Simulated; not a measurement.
**Second-order optical response of BeS**

Aim: the second-order susceptibility of BeS, which has no centre of inversion. The cell comes from an older database entry, whose edges can differ from later determinations, mostly by under a per cent.

Calculated with an electronic-structure code; DFT, PBE, plane-wave PAW, default files, scalar-relativistic, independent-particle optical response without local fields.

Report form: the programs' logs are mostly left out.

The database entry behind the starting cell differs from later determinations by our own check (0.1 to 0.3 % short, probably kX units), so it need not match the best structure at ambient conditions.

### 1. Set-up

The structure is cubic, space group F-43m (No. 216). Conventional cell: a = 4.850 Å, b = 4.850 Å, c = 4.850 Å, α = 90.00°, β = 90.00°, γ = 90.00°. Nearest to S lie 4 Be at 2.10 Å. Nearest to Be lie 4 S at 2.10 Å. Farther neighbours and most contacts between anions are not listed.

Coordinates:

```cif
data_structure
_symmetry_space_group_name_H-M 'P 1'
_symmetry_Int_Tables_number 1
_cell_length_a 3.4295
_cell_length_b 3.4295
_cell_length_c 3.4295
_cell_angle_alpha 60.000
_cell_angle_beta 60.000
_cell_angle_gamma 60.000
_cell_volume 28.52
loop_
_atom_site_label
_atom_site_type_symbol
_atom_site_fract_x
_atom_site_fract_y
_atom_site_fract_z
_atom_site_occupancy
S1 S 0.75000 0.75000 0.75000 1
Be2 Be 0.00000 0.00000 0.00000 1
```

### 2. Ground state and bands

First the ground state: is it a metal or has it a gap?

This step: DFT, PBE, plane-wave PAW, default files, scalar-relativistic, ground state.

Contents of input.yaml:

```yaml
crystal:
  lattice:
    - [0.0, 2.425, 2.425]
    - [2.425, 0.0, 2.425]
    - [2.425, 2.425, 0.0]
  atoms:
    - { symbol: S, position: [0.75, 0.75, 0.75] }
    - { symbol: Be, position: [0.0, 0.0, 0.0] }
kpoints:
  mp_grid: { grid: [8, 8, 8] }
  band_path:
    path:
      - [[0.0, 0.0, 0.0], [0.5, 0.0, 0.5], [0.5, 0.25, 0.75], [0.375, 0.375, 0.75], [0.0, 0.0, 0.0], [0.5, 0.5, 0.5], [0.625, 0.25, 0.625], [0.5, 0.25, 0.75], [0.5, 0.5, 0.5], [0.375, 0.375, 0.75]]
      - [[0.625, 0.25, 0.625], [0.5, 0.0, 0.5]]
    npoints: 6
scf:
  occupations: { method: fermi_dirac, width: 0.05 }
  n_extra_bands: 6
hamiltonian:
  xc: pbe
  pseudopotentials: { kind: paw }
output:
  forces: true
  stress: true
  populations: true
  write_bands: true
  write_density: true
  write_potential: true
  elf: true
  volumetric_format: npy
```

On the command line:

```
$ dft run input.yaml --threads 4 --pin off --max-ram 8192MiB --backend cpu --events-out ev --progress --plain --runs-dir out
```

The job ended after 0.36 s (4 threads of Intel Xeon 6975P-C (Granite Rapids), shared host; peak memory 0.31 GiB).

Read-outs, printed or worked out from the files:

```
free energy                  : -996.9633 eV
Fermi energy                 : 6.898 eV
gap by band count            : 3.110 eV
electrons                    : 8
symmetry operations          : 24
pressure                     : 1.545 GPa
gap on the k-mesh            : 3.110 eV
volume                       : 28.52 Å³
gap on the path              : 3.110 eV
least direct gap on the path : 5.652 eV
```

There is a gap, 3.11 eV on the path. The cell is left with a pressure of 1.5 GPa, as it stands unrelaxed at this level.

### 3. Spectrum

The spectrum is a sum over vertical transitions between filled and empty bands at the fixed density, so many empty bands are needed.

This step: DFT, PBE, plane-wave PAW, default files, scalar-relativistic, independent-particle optical response without local fields.

input.yaml, the sections that differ from step 2:

```yaml
kpoints:
  mp_grid: { grid: [8, 8, 8] }
scf:
  occupations: { method: fixed }
output:
  optics:
    e_range: [0, 22]
    de: 0.05
    sigma: 0.15
    nscf_kmesh: { grid: [12, 12, 12] }
    bands: { spectra_wanted_up_to: 22 }
# crystal, hamiltonian: as in step 2
```

The job ended after 2.5 s (4 threads; peak memory 0.47 GiB; 8.8 s of CPU time).

This step gave:

```
electronic dielectric constant ε∞, mean over x, y and z (by symmetry where fewer were run) : 5.724
absorption onset, first axis (α over 10⁴ cm⁻¹, or the direct gap if that lies higher)      : 5.652 eV
main peak of Im epsilon, first axis                                                        : 6.943 eV
least direct gap on the mesh                                                               : 5.652 eV
bands summed                                                                               : 22
spectra valid up to                                                                        : 32.16 eV
program's estimate of the k-sum error in Im epsilon                                        : 0.06 %
electrons in the f-sum                                                                     : 6.921
```

The Im ε, any direction by photon energy; read off at these points:

photon energy (eV), Im ε, any direction and a bar:
```
      5.0        0.0 
      5.5        0.4 
      6.0        9.2 ###########
      6.5       16.3 ####################
      7.0       24.5 ##############################
      7.5       14.1 #################
      8.0       10.9 #############
      8.5        8.5 ##########
      9.0        6.2 ########
      9.5        4.6 ######
     10.0        3.5 ####
     10.5        2.7 ###
     11.0        2.2 ###
     11.5        2.3 ###
     12.0        1.9 ##
     12.5        1.7 ##
     13.0        1.5 ##
     13.5        1.2 #
     14.0        1.0 #
     14.5        0.9 #
     15.0        0.8 #
     15.5        0.6 #
     16.0        0.6 #
     16.5        0.5 #
     17.0        0.5 #
     17.5        0.4 #
     18.0        0.4 
     18.5        0.3 
     19.0        0.3 
     19.5        0.4 
     20.0        0.4 
     20.5        0.2 
     21.0        0.2 
     21.5        0.2 
     22.0        0.1
```

The Im ε, any direction has its highest peak at 6.95 eV. 

### 4. Second-order susceptibility

Perturbation theory gives the static χ(2) as a third derivative of the energy, with local fields and without empty bands; it vanishes with a centre of inversion.

This step: DFT, PBE, plane-wave PAW, default files, scalar-relativistic, static second-order response by perturbation theory.

input.yaml, the sections that differ from step 3:

```yaml
dielectric:
  raman: true
# crystal, kpoints, scf, hamiltonian: as in step 3
# output: removed
```

Run time: 10 s. Hardware: 4 threads; peak memory 0.58 GiB; 36 s of CPU time.

Numbers from this step:

* largest chi(2) component at low energy: 5.249 pm/V

Static second-order susceptibility; symmetry ties some of these components together. Chi2, by row:

| component | χ(2) (pm/V) | d (pm/V) |
| --- | --- | --- |
| xyz | -5.25 | -2.62 |

### 5. Results

* gap on the path: 3.11 eV
* least direct gap on the path: 5.65 eV
* electronic dielectric constant ε∞, mean over x, y and z (by symmetry where fewer were run) (independent particles): 5.72
* absorption onset, first axis (α over 10⁴ cm⁻¹, or the direct gap if that lies higher): 5.65 eV
* main peak of Im epsilon, first axis: 6.94 eV
* largest chi(2) component at low energy (second-order susceptibility): 5.25 pm/V

In words: The largest component at low energy is 5.25 pm/V. In the base spectrum excitons and phonon-assisted transitions are missing, and so are local fields; PBE gaps are as a rule too small, which pulls the onset down and ε∞ up. In the base run ε includes the program's bounded estimate of what the bands above those summed add.

[Logs are printed without paths, hosts, clocks, repeated set-up lines and the standing remarks that a program may print on its own settings, such as how far it seeks lower states.]

[Hosts, paths, dates, database ids (printed as entryN), source tags and the programs' standing remarks are cut or masked in the printed files.]
